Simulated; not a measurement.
# Formation energy and levels of the self-interstitial S_i (6-fold void) in ZnS (F-43m)

Aim: at which Fermi levels does S_i (6-fold void) in ZnS (F-43m) change its charge? The model is a cell of 54 host atoms with 1 S put in.

Calculated with an electronic-structure code; place-levels on r2SCAN runs: charge-transition levels and formation energies with image-charge correction and potential alignment at the atomic sites; PAW set soft_1.

Experimental background.

“Electronic, vibrational, and thermodynamic properties of ZnS (zincblende and rocksalt structure)” (2009, arxiv:0911.5022) quotes from earlier work for ZnS, zincblende (literature value, sample not described, 19 K): band gap (direct gap E0 at Gamma) 3.85 eV [literature value at 19 K; includes electron-phonon renormalization, which the paper puts …].

**1. The starting structure**

The cell holds 55 atoms: 27 Zn and 28 S. Its edges and angles: a = 11.435 Å, b = 11.435 Å, c = 11.435 Å, α = 60.0°, β = 60.0°, γ = 60.0°. It derives from ZnS (space group F-43m). Nearest the centre at fractional (0.125, 0.292, 0.792): S55 at 0.00 Å, Zn7 at 2.23 Å, S6 at 2.23 Å, Zn29 at 2.23 Å, S42 at 2.23 Å, S4 at 2.23 Å, Zn11 at 2.23 Å, S48 at 3.50 Å.

As a file:

```xyz
55
Lattice="0.0000 8.0855 8.0855 8.0855 0.0000 8.0855 8.0855 8.0855 0.0000" Properties=species:S:1:pos:R:3 pbc="T T T"
Zn    0.0000    0.0000    0.0000
S     4.0427    4.0427    4.0427
Zn    2.6952    2.6952    0.0000
S     6.7379    6.7379    4.0427
Zn    5.3903    5.3903    0.0000
S     9.4331    9.4331    4.0427
Zn    2.6952    0.0000    2.6952
S     6.7379    4.0427    6.7379
Zn    5.3903    2.6952    2.6952
S     9.4331    6.7379    6.7379
Zn    8.0855    5.3903    2.6952
S    12.1282    9.4331    6.7379
Zn    5.3903    0.0000    5.3903
S     9.4331    4.0427    9.4331
Zn    8.0855    2.6952    5.3903
S    12.1282    6.7379    9.4331
Zn   10.7806    5.3903    5.3903
S    14.8234    9.4331    9.4331
Zn    0.0000    2.6952    2.6952
S     4.0427    6.7379    6.7379
Zn    2.6952    5.3903    2.6952
S     6.7379    9.4331    6.7379
Zn    5.3903    8.0855    2.6952
S     9.4331   12.1282    6.7379
Zn    2.6952    2.6952    5.3903
S     6.7379    6.7379    9.4331
Zn    5.3903    5.3903    5.3903
S     9.4331    9.4331    9.4331
Zn    8.0855    8.0855    5.3903
S    12.1282   12.1282    9.4331
Zn    5.3903    2.6952    8.0855
S     9.4331    6.7379   12.1282
Zn    8.0855    5.3903    8.0855
S    12.1282    9.4331   12.1282
Zn   10.7806    8.0855    8.0855
S    14.8234   12.1282   12.1282
Zn    0.0000    5.3903    5.3903
S     4.0427    9.4331    9.4331
Zn    2.6952    8.0855    5.3903
S     6.7379   12.1282    9.4331
Zn    5.3903   10.7806    5.3903
S     9.4331   14.8234    9.4331
Zn    2.6952    5.3903    8.0855
S     6.7379    9.4331   12.1282
Zn    5.3903    8.0855    8.0855
S     9.4331   12.1282   12.1282
Zn    8.0855   10.7806    8.0855
S    12.1282   14.8234   12.1282
Zn    5.3903    5.3903   10.7806
S     9.4331    9.4331   14.8234
Zn    8.0855    8.0855   10.7806
S    12.1282   12.1282   14.8234
Zn   10.7806   10.7806   10.7806
S    14.8234   14.8234   14.8234
S     8.7593    7.4117    3.3690
```

Known beforehand: the electronic dielectric constant, 6.09, and the static one, 9.21, computed on the host (DFPT, PBEsol, on the r2SCAN cell), and a cell off the functional's own equilibrium shifts the ionic part.

The cell's shortest repeat is 11.4 Å.

**2. The runs of each charge state**

A transition level is the Fermi level at which two charge states cost the same, so each charge needs its own total energy, at its own relaxed structure.

Each atom starts 0.05 Å or so off its site in a random direction: a symmetric start keeps its symmetry, and would miss off-centre moves and Jahn–Teller distortions. Forces are taken at one point at (¼, ¼, ¼). The cell holds 2 electrons more than the neutral one, with a uniform background that keeps it neutral on the whole.

The sampling was tested on the host first: at the k-points planned (1x1x1 shifted 0.25 0.25 0.25) its energy lies 0.049 eV an atom from the dense-mesh value, so the final energies take a denser sampling.

One state's input; the others differ in charge, spin, start and seed, and in occupations where the table says so.

qm2.relax/input.yaml reads:

```yaml
crystal:
  lattice:
    - [0.0, 2.69516123, 2.69516123]
    - [2.69516123, 0.0, 2.69516123]
    - [2.69516123, 2.69516123, 0.0]
  atoms:
    - { symbol: Zn, position: [0.0, 0.0, 0.0] }
    - { symbol: S, position: [0.75, 0.75, 0.75] }
  supercell: [3, 3, 3]
  defects:
    - { interstitial: { symbol: S, position: [0.125, 0.291667, 0.791667] } }
total_charge: -2
basis:
  ecutwfc: 500
  xc_grid: 2
hamiltonian:
  xc: r2scan
  pseudopotentials: { kind: paw, paw: { folder: soft_1 } }
kpoints:
  mp_grid: { grid: [1, 1, 1], shift: [0.25, 0.25, 0.25] }
scf:
  occupations: { method: fixed }
  max_iter: 60
output:
  forces: true
  charged_corrections: { epsilon: 6.09, static_epsilon: 9.21 }
relax:
  f_tol: 0.02
  max_steps: 80
  random_displacement: { amplitude: 0.05, seed: 4808 }
checkpoint:
  write: "../qm2.relax.run"
  compress: false
  write_wavefunctions: true
  write_every: 100000
```

Started as:

```console
$ dft run input.yaml --threads 8 --pin off --max-ram 15073MiB --backend cpu --events-out ev --progress --plain --runs-dir out
```

The relaxed structure is kept and the sampling changed to a 2×2×2 shifted mesh.

The run of this state that the levels use, under r2SCAN:

qm2.point/input.yaml reads:

```yaml
crystal:
  checkpoint: "../qm2.relax.run"
  host: checkpoint
total_charge: -2
basis:
  ecutwfc: 500
  xc_grid: 2
hamiltonian:
  xc: r2scan
  pseudopotentials: { kind: paw, paw: { folder: soft_1 } }
kpoints:
  mp_grid: { grid: [2, 2, 2], shift: [0.5, 0.5, 0.5] }
scf:
  occupations: { method: fermi_dirac, width: 0.01 }
  max_iter: 60
output:
  forces: true
  eigenvalues: true
  charged_corrections:
    epsilon: 6.09
    static_epsilon: 9.21
    defect_position: [0.125, 0.291667, 0.791667]
  eigenstates: { localisation: true }
  populations: true
  band_densities: [{ bands: [v1, v1] }, { bands: [c1, c1] }]
  write_density: true
  write_potential: true
  volumetric_format: npy
checkpoint:
  read: "../qm2.relax.run"
  write: "../qm2.point.run"
  compress: false
  write_wavefunctions: false
  write_every: 100000
```

Relaxations under r2SCAN at one point at (¼, ¼, ¼); times on 8 threads of Arm Neoverse V1, shared host:

```csv
charge,moment (μB),occupations,outcome,steps,largest displacement against the far atoms (Å),time
−2,0,fixed,converged,12,1.18,3.6 min
−1,1,fixed,converged,11,0.93,7.4 min
0,0,fixed,converged,21,1.50,6.1 min
+1,1,fixed,converged,14,1.14,9.8 min
```

Single points under r2SCAN at a 2×2×2 shifted mesh; times on 8 threads of Arm Neoverse V1, shared host:

```csv
charge,moment (μB),occupations,outcome,time
−2,0,fermi-dirac,converged,2.1 min
−1,1,fermi-dirac,converged,5.8 min
0,0,fermi-dirac,converged,2.3 min
+1,1,fermi-dirac,converged,5.8 min
```

Distances (Å) from S55 to the nearest atoms after relaxation with r2SCAN:

```csv
charge,moment (μB),1.,2.,3.,4.,5.,6.
−2,0,Zn 2.26,Zn 2.26,Zn 2.26,Zn 2.26,S 2.97,S 2.97
−1,1,Zn 2.19,Zn 2.32,Zn 2.44,S 2.50,S 2.80,S 2.94
0,0,S 2.08,Zn 2.23,Zn 2.36,Zn 2.80,S 2.91,S 3.23
+1,1,S 2.02,Zn 2.27,Zn 2.59,S 2.82,Zn 2.92,S 3.16
```

**3. place-levels, r2SCAN**

A charged cell interacts with its images and the background, and its potential has another zero than the host's. place-levels removes the first by a point-charge model, screened by the static dielectric constant since the ions have relaxed around the charge, and the second by comparing potentials at atoms far from the defect.

The host is a run of the defect-free crystal in the same cutoffs, grids and k-points, so that basis and sampling errors cancel in part in the differences. The host is run in a cell of 2 atoms on a matching mesh. Its band edges are searched through the zone by a band path, so the gap is smaller than, or equal to, that on the mesh. Chemical potentials are energies per atom of S (S12 rings, Pnnm, not the stable S8 form), run with the same functional and cutoff.

levels.point.yaml reads:

```yaml
host:
  run: host.point.run
states: [qm2.point.run, qm1_M1.point.run, q0.point.run, qp1_M1.point.run]
geometry_from:
  qm2.point.run: qm2.relax.run
  qm1_M1.point.run: qm1_M1.relax.run
  q0.point.run: q0.relax.run
  qp1_M1.point.run: qp1_M1.relax.run
  host.point.run: host.relax.run
chemical_potentials:
  S:
    energy: -905.804739
    dataset: "<sha256 of the dataset>"
epsilon: 6.09
static_epsilon: 9.21
vertical:
  - { from: qm2.point.run, to: qm2.point_neutral.run }
  - { from: qm1_M1.point.run, to: qm1_M1.point_neutral.run }
  - { from: qp1_M1.point.run, to: qp1_M1.point_neutral.run }
```

Started as:

```console
$ dft place-levels levels.point.yaml -- --threads 8 --pin off --max-ram 15073MiB
```

Numbers of over 12 decimals in the logs are rounded to 6 here.

The program printed:

```text
[... repeated set-up lines and file paths are left out, and long positions are rounded to six places ...]
(+1/0) 0.277 eV above the valence edge, 2.418 eV under the conduction edge
(0/-1) 3.338 eV above the valence edge, in the conduction band; not on the lower envelope
(-1/-2) 2.286 eV above the valence edge, 0.410 eV under the conduction edge; not on the lower envelope
(0/-2) 2.812 eV above the valence edge, in the conduction band: charges between them are lowest nowhere
formation energy of charge +1: +2.503 eV with the Fermi level at the valence edge
formation energy of charge 0: +2.780 eV with the Fermi level at the valence edge
formation energy of charge -1: +6.119 eV with the Fermi level at the valence edge
formation energy of charge -2: +8.405 eV with the Fermi level at the valence edge
vertical -2 to 0: no energy, since no alignment is typed
  the change from vertical[0].from (qm2.point.run) to vertical[0].to (qm2.point_neutral.run): by its potential at epsilon 6.09 it stands at 0.075 0.405 0.742, with an rms radius of about 2.9 Å (1.7 1.6 1.7 Å across the planes of the cell's vectors); [...]
vertical -1 to 0: no energy, since no alignment is typed
  the change from vertical[1].from (qm1_M1.point.run) to vertical[1].to (qm1_M1.point_neutral.run): by its potential at epsilon 6.09 it stands at 0.079 0.258 0.895, with an rms radius of about 2.7 Å (1.8 0.0 1.9 Å across the planes of the cell's vectors); [...]
vertical +1 to 0: no energy, since no alignment is typed
  the change from vertical[2].from (qp1_M1.point.run) to vertical[2].to (qp1_M1.point_neutral.run): by its potential at epsilon 6.09 it stands at 0.969 0.244 0.916, with an rms radius of about 1.3 Å (0.9 0.0 1.0 Å across the planes of the cell's vectors); [...]
  edges by r2scan, gap 2.696 eV; the host is sampled to repeats of 22.87 Å
  the defect's cells are sampled to repeats of 22.87 Å, like sampling
  charge +1: -115212.1010 eV with its correction of +0.371 eV, at epsilon 9.21, aligned at sites: +0.1489 eV, mean over 16 atomic sites at or beyond 5.72 Å from the defect at [0.1250, 0.2917, 0.7917], with +0.000000 for the charge's moments and without [...]
  charge 0: +0.000 eV for its dipole among its images, +0.090 omitted
  charge -1: -115197.3014 eV with its correction of +0.045 eV, at epsilon 9.21, aligned at sites: +0.1762 eV, mean over 16 atomic sites at or beyond 5.72 Å from the defect at [0.1250, 0.2917, 0.7917], with -0.004214 for the charge's moments and without [...]
  charge -2: -115189.4234 eV with its correction of +0.557 eV, at epsilon 9.21, aligned at sites: +0.1646 eV, mean over 16 atomic sites at or beyond 5.72 Å from the defect at [0.1250, 0.2917, 0.7917], with +0.000000 for the charge's moments and without [...]
  of states[3] (qp1_M1.point.run): its displacements don't fall off away from the defect: farther atoms stand 0.027 Å off the host's places. [...]
  of states[2] (q0.point.run): the far atoms show a dipole or second moment of the defect's charge, for which the correction takes or leaves out 0.09 eV: further moments aren't read, and the relaxed atoms' own pattern can pass for one, so compare a larger cell
  of states[1] (qm1_M1.point.run): it parts from the run at its places by a charge that spreads by about 1.9 Å along one vector (1.6 Å or more is wide), by its potential at epsilon 6.09, taken for that of held ions (one typed too small widens it), where the [...]
  of states[0] (qm2.point.run): it parts from the run at its places by a charge that spreads by about 1.7 Å along one vector (1.6 Å or more is wide), by its potential at epsilon 6.09, taken for that of held ions (one typed too small widens it), where the cell [...]
  of vertical[0].from (qm2.point.run): it parts from the run at its places by a charge that spreads by about 1.7 Å along one vector (1.6 Å or more is wide), by its potential at epsilon 6.09, taken for that of held ions (one typed too small widens it), where [...]
  vertical[0].to (qm2.point_neutral.run): levels filled in part (TS 0.018 eV): its energy is of no whole electron's
  of vertical[1].from (qm1_M1.point.run): stability_check_not_made; [...]
  of vertical[2].from (qp1_M1.point.run): its displacements don't fall off away from the defect: farther atoms stand 0.027 Å off the host's places. [...]
  of vertical[2].to (qp1_M1.point_neutral.run): its displacements don't fall off away from the defect: farther atoms stand 0.027 Å off the host's places. [...]
```

Wall time 0.57 s (8 threads of Arm Neoverse V1, shared host).

Under r2SCAN the gap is 2.70 eV, (+1/0) 0.28, (0/−1) 3.34 (outside the gap), (−1/−2) 2.29 eV.

Levels between the charges placed, in eV above the valence top:

```csv
,gap (eV),(+1/0),(0/−1),(−1/−2)
r2SCAN,2.70,0.28,3.34,2.29
```

Corrections by state:

```csv
charge,moment (μB),image terms and alignment (eV),band filling (eV),ε used,"over the lowest of its charge, as the program ranks them, band filling apart (eV)"
+1,1.0,0.371,-,9.21,0.000
0,0.0,0.000,-,-,0.000
−1,1.0,0.045,-,9.21,0.000
−2,0.0,0.557,-,9.21,0.000
```

The charged structures listed were also run neutral, and place-levels reads from each pair, by the potential or the spins, how wide the charge is by which they differ; that can be the carrier of either run.

```csv
charge,rms radius (Å),spread where it is widest against the cell (Å),wide from (Å),reading
+1,1.3,0.99,1.62,narrow
−1,2.7,1.95,1.62,wide
−2,2.9,1.65,1.62,wide
```

The neutral runs of these pairs need not share the spin of the lowest neutral state, and very wide values only mean spread over the cell.

From the program's caveats on the states, each cut to its opening words:

- charge +1 (1 μB): its displacements don't fall off away from the defect: farther atoms stand 0.027 Å off the host's places
- charge +1 (1 μB), −1 (1 μB): flagged: stability check not made
- charge 0: the far atoms show a dipole or second moment of the defect's charge, for which the correction takes or leaves out 0.09 eV: further moments aren't read, and the [...]
- charge −1 (1 μB): it parts from the run at its places by a charge that spreads by about 1.9 Å along one vector (1.6 Å or more is wide), by its potential at epsilon 6.09, taken [...]
- charge −1 (1 μB): its alignment with the host at atomic sites is doubtful: the mean over the far sites moves by +0.0839 eV from their farther parts to their nearer, more than [...]
- charge −2: it parts from the run at its places by a charge that spreads by about 1.7 Å along one vector (1.6 Å or more is wide), by its potential at epsilon 6.09, taken [...]

Chemical potentials of the elements' reference phases, run alike. Formation energy by charge state (elemental references; gap 2.70 eV):

```csv
charge,at valence top (eV),at conduction bottom (eV),correction included (eV)
+1,2.50,5.20,0.37
0,2.78,2.78,0.00
−1,6.12,3.42,0.05
−2,8.40,3.01,0.56
```

| Fermi level (eV) | lowest formation energy (eV) |
| --- | --- |
| 0.00 | 2.50 |
| 0.24 | 2.75 |
| 0.49 | 2.78 |
| 0.73 | 2.78 |
| 0.98 | 2.78 |
| 1.22 | 2.78 |
| 1.47 | 2.78 |
| 1.72 | 2.78 |
| 1.96 | 2.78 |
| 2.21 | 2.78 |
| 2.45 | 2.78 |
| 2.70 | 2.78 |

(Part 1 of 2 ends here.)

[Logs are printed without paths, hosts, clocks, repeated set-up lines and the standing remarks that a program may print on its own settings, such as how far it seeks lower states.]

[Hosts, paths, dates, database ids (printed as entryN), source tags and the programs' standing remarks are cut or masked in the printed files.]

[Where a table of states has a column of steps, it counts the stored structures, which are thinned; the runs took as many ionic steps or more.]

[A defect's name tells the site on which it was built; relaxed atoms can leave that site.]

[For some hosts the program warned that the k-mesh of the response run may be too coarse for force constants and the static dielectric constant; such warnings are not shown here.]
